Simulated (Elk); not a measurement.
# Absorption and reflection of a 30 nm potassium iodide film at 5.109 eV, with and without interference

Alkali iodide films serve as ultraviolet photocathodes, where only absorbed light can release electrons. For a thin KI film on a transparent substrate, the designer wants to know how much light is absorbed, how much is lost at the front, and whether rays suffice to find out. The first attempt below contains an error in the optical constants. A check exposes it, and it is put right before the film is treated.

| quantity | symbol | value | unit | origin |
| --- | --- | --- | --- | --- |
| origin of the cell | $\text{cell}$ | measured (diffraction) | – | structure |
| k-point mesh of the calculation | $\mathbf{k}$ | 8×8×8 | – | setting of the run |
| Lorentzian broadening of the spectrum | $\eta$ | 0.1 | eV | setting of the run |
| least direct gap | $E_g^{dir}$ | 3.820 | eV | computed [1] |
| photon energy | $E$ | 5.109 | eV | chosen condition |
| ε₁ at that energy | $\varepsilon_1$ | 5.509 | – | computed [2] |
| ε₂ at that energy | $\varepsilon_2$ | 2.593 | – | computed [2] |
| film thickness | $d$ | 30 | nm | chosen condition |
| refractive index of the substrate | $n_s$ | 1.45 | – | chosen condition |

[1] Computed: Elk 11.2.3, DFT, PBEsol, all-electron APW+lo, Dirac cores, scalar-relativistic bands, ground state.

[2] Computed: Elk 11.2.3, DFT, PBEsol, all-electron APW+lo, Dirac cores, scalar-relativistic bands, independent-particle optical response without local fields.

Constants: $hc$ = 1239.8 eV nm.

The dielectric function is computed, not measured. It describes the rock-salt crystal at a measured cell; starting structures of one or more of the runs came from the Crystallography Open Database. The photon lies 1.289 eV above the computed direct gap.

## From the dielectric function to the index

At normal incidence the field in a uniform, non-magnetic medium obeys

$$\frac{d^2\mathcal{E}}{dz^2}+\left(\frac{2\pi}{\lambda}\right)^2\varepsilon\,\mathcal{E}=0 ,$$

where $\lambda$ is the vacuum wavelength. The solution travelling forward is $\mathcal{E}=\mathcal{E}_0e^{2\pi iNz/\lambda}$, with $N=n+i\kappa$ and $N^2=\varepsilon$. The wavelength is

$$\lambda=\frac{hc}{E}=\frac{1239.8\ \text{eV nm}}{5.109\ \text{eV}}=242.7\ \text{nm}.$$

The real part of $N^2=\varepsilon$ reads $n^2-\kappa^2=\varepsilon_1$, and its modulus reads $n^2+\kappa^2=|\varepsilon|$. Adding the two gives $n$:

$$|\varepsilon|=\sqrt{5.509^2+2.593^2}=6.089,$$

$$n=\sqrt{\frac{|\varepsilon|+\varepsilon_1}{2}}=\sqrt{\frac{6.089+5.509}{2}}=2.408 .$$

The extinction coefficient is the imaginary part of $N$. Since $N$ is the root of $\varepsilon$, it is taken as the root of the imaginary part:

$$\kappa=\sqrt{\varepsilon_2}=\sqrt{2.593}=1.610 .$$

## The check fails

The two constants must return $\varepsilon_1=n^2-\kappa^2$. They give about $5.8-2.6=3.2$, whereas $\varepsilon_1$ is 5.509. The value of $n$ followed from two valid equations, so the suspicion falls on $\kappa$.

A complex root can't be taken part by part. Squaring $n+i\kappa$ gives the imaginary part $2n\kappa$, not $\kappa^2$. Hence $\varepsilon_2=2n\kappa$, and

$$\kappa=\frac{\varepsilon_2}{2n}=\frac{2.593}{2\times2.408}=0.5384 .$$

Now $n^2-\kappa^2$ is about $5.8-0.29=5.5$, as it should be. The faulty value would have made the absorption coefficient three times too large.

## Absorption depth

The intensity follows $|\mathcal{E}|^2\propto e^{-4\pi\kappa z/\lambda}$, so that

$$\alpha=\frac{4\pi\kappa}{\lambda}=\frac{4\pi\times0.5384}{242.7\ \text{nm}}\times10^7\ \frac{\text{nm}}{\text{cm}}=2.79\times10^5\ \text{cm}^{-1}.$$

The absorption depth $1/\alpha$ is about 36 nm, slightly more than the film thickness. One pass transmits

$$\tau=e^{-\alpha d}=\exp(-2.79\times10^5\times30\times10^{-7})=0.433 .$$

## Reflection at the two faces

Continuity of the field and of its derivative at a boundary requires $1+r=t$ and $N_1(1-r)=N_2t$. Eliminating $t$ gives $r=(N_1-N_2)/(N_1+N_2)$, and $R=|r|^2$. For the front and back faces,

$$R_1=\frac{(n-1)^2+\kappa^2}{(n+1)^2+\kappa^2}=\frac{2.272}{11.90}=0.191,$$

$$R_2=\frac{(n-n_s)^2+\kappa^2}{(n+n_s)^2+\kappa^2}=\frac{1.208}{15.17}=0.0796 .$$

The substrate is taken as endless, so nothing returns from its far side.

## Absorption by rays

With a single pass only,

$$A_1=(1-R_1)(1-\tau)=(1-0.191)(1-0.433)=0.459 .$$

Ray optics now drops all phases and adds intensities. Of the light that has entered, one round trip absorbs $(1-\tau)+\tau R_2(1-\tau)=(1-\tau)(1+R_2\tau)$, and a share $R_1R_2\tau^2$ starts the next trip. The geometric series sums to

$$A=\frac{(1-R_1)(1-\tau)(1+R_2\tau)}{1-R_1R_2\tau^2}=\frac{0.4745}{0.9971}=0.476 .$$

Light leaving again through the front after a round trip, $(1-R_1)^2R_2\tau^2$, adds only about 0.01 to the reflection. Rays therefore predict that about 0.20 is reflected and 0.32 transmitted.

## The quarter-wave coating

Let a lossless layer of index $n_c$ cover a thick crystal. Its faces reflect with $r_a=(1-n_c)/(1+n_c)$ and $r_b=(n_c-N)/(n_c+N)$. A quarter-wave layer reverses the sign of the wave on its round trip. Summing the repeated reflections gives

$$r=\frac{r_a-r_b}{1-r_ar_b}=\frac{N-n_c^2}{N+n_c^2}.$$

For weak absorption, $N\approx n$, this vanishes at

$$n_c=\sqrt n=\sqrt{2.408}=1.55,\qquad d_c=\frac{\lambda}{4n_c}=\frac{242.7\ \text{nm}}{4\times1.55}=39.1\ \text{nm}.$$

Here $\kappa$ isn't negligible. With $n_c^2=n$ the remaining reflectivity is $\kappa^2/(4n^2+\kappa^2)$, about one per cent. The coating thus nearly cancels the front reflection of a thick crystal, but it isn't designed for the wave returning from the back of this thin film.

## Adding amplitudes

The optical thickness in half wavelengths is

$$\frac{2nd}{\lambda}=\frac{2\times2.408\times30}{242.7}=0.595 .$$

Let $r_1$ and $r_2$ be the amplitudes at the two faces, and $p=e^{4\pi iNd/\lambda}$ the factor for a round trip. From inside, the front face reflects with $-r_1$, and the product of its two transmission amplitudes is $1-r_1^2$. The series of returning waves gives Airy's formula:

$$r=r_1+\frac{(1-r_1^2)r_2p}{1+r_1r_2p}=\frac{r_1+r_2p}{1+r_1r_2p}.$$

The transmitted waves sum in the same way to

$$T=\frac{n_s|t_1t_2|^2|p|}{|1+r_1r_2p|^2},\qquad t_1=1+r_1,\quad t_2=1+r_2 .$$

The factor $p$ has modulus $\tau$ and phase $4\pi nd/\lambda$. The complex quotients are evaluated without rounding in between.

amplitudes for the coherent sum: r = (r₁ + r₂p)/(1 + r₁r₂p), with R = ∣r∣², T = n_s∣t₁t₂∣²∣p∣/∣1 + r₁r₂p∣², t₁ = 1 + r₁, t₂ = 1 + r₂ (from n, κ, d and λ above):

| quantity | real part | imaginary part |
| --- | --- | --- |
| r₁ = (1 − N)/(1 + N) | −0.427 | −0.0905 |
| r₂ = (N − n_s)/(N + n_s) | 0.263 | 0.103 |
| p = exp(4πiNd/λ) | −0.358 | −0.244 |
| R and T of the film | 0.271 | 0.325 |

In the last row the two entries are $R$ and $T$, not parts of one complex number. The absorbed share is $1-0.271-0.325=0.404$.

| step | symbol | value | unit |
| --- | --- | --- | --- |
| wavelength | $\lambda$ | 242.7 | nm |
| modulus of ε | $∣\varepsilon∣$ | 6.089 | – |
| refractive index | $n$ | 2.408 | – |
| extinction coefficient | $\kappa$ | 0.5384 | – |
| absorption coefficient | $\alpha$ | 2.79×10⁵ | 1/cm |
| transmission of one pass | $\tau$ | 0.433 | – |
| reflectivity of the front face | $R_1$ | 0.191 | – |
| reflectivity of the back face | $R_2$ | 0.0796 | – |
| absorbed share, single pass | $A_1$ | 0.459 | – |
| absorbed share, all passes added as intensities | $A$ | 0.476 | – |
| index of the ideal coating | $n_c$ | 1.55 | – |
| its thickness | $d_c$ | 39.1 | nm |
| optical thickness of the film in half wavelengths | $2nd/\lambda$ | 0.595 | – |

## What interference changes

| quantity | estimate | reference | unit | estimate less reference |
| --- | --- | --- | --- | --- |
| absorbed share, all passes | 0.476 | 0.404 (a) | – | +0.0720 (+17.8 %) |
| absorbed share, single pass | 0.459 | 0.404 (a) | – | +0.0550 (+13.6 %) |
| front-face reflectivity, against the reflectance of the whole film | 0.191 | 0.271 (a) | – | −0.0800 (−30 %) |

(a) Exact coherent solution for the same film (Airy's formula with the complex index).

The reference is exact for a smooth film with these same optical constants. It tests the ray treatment, not the constants.

Rays overstate the absorption by 0.0720. The two transmissions nearly agree, so almost all of this excess is light that the real wave sum reflects. The cause is visible in the phase: the film is close to a quarter wavelength thick optically, and since its index exceeds those of air and substrate, the reflections from its two faces add. The single-pass estimate lies closer only because it omits the light absorbed on the way back, which offsets part of the missing reflection.

Rays would be adequate if variations in thickness washed out the phase. A quarter wavelength inside this crystal is about 25 nm, nearly the whole film, so a smooth 30 nm layer needs the coherent sum even under broadband light.

## The next calculation

The larger doubt concerns the constants. Semilocal bands usually place the edge of an ionic insulator too low by a third or more of the true gap. The chosen photon therefore probably lies below the edge of real KI, where a film would absorb very little.

A quasiparticle calculation ($GW$) followed by the Bethe–Salpeter equation, with spin-orbit coupling, should come next. The quasiparticle correction would raise the edge. Spin-orbit splitting of the iodine valence states would lower it by a smaller amount, and electron–hole attraction would gather absorption into a sharp exciton line below the gap. At this photon energy the expected net effect is a lower $\varepsilon_2$, and with it a lower $\kappa$, $\alpha$ and absorbed share. The sign for $\varepsilon_1$ is less certain, because a wider gap lowers it while a strong exciton line just above the photon energy raises it.

Measured cost of this study's runs, whether or not they are used above (Elk, PBEsol, LAPW, KI, 2 atoms), all on 4 threads of Arm Neoverse V1, shared host:

| run | k-mesh | runs | wall time |
| --- | --- | --- | --- |
| SCF | 8×8×8 | 4 | 7.8 to 11 s each |
| SCF | 12×12×12 | 2 | 12 to 13 s each |
| independent-particle spectrum | 8×8×8 | 1 | 1.7 s |

Each time is that of one step. Some steps read the files of earlier runs, which need not all be listed here.
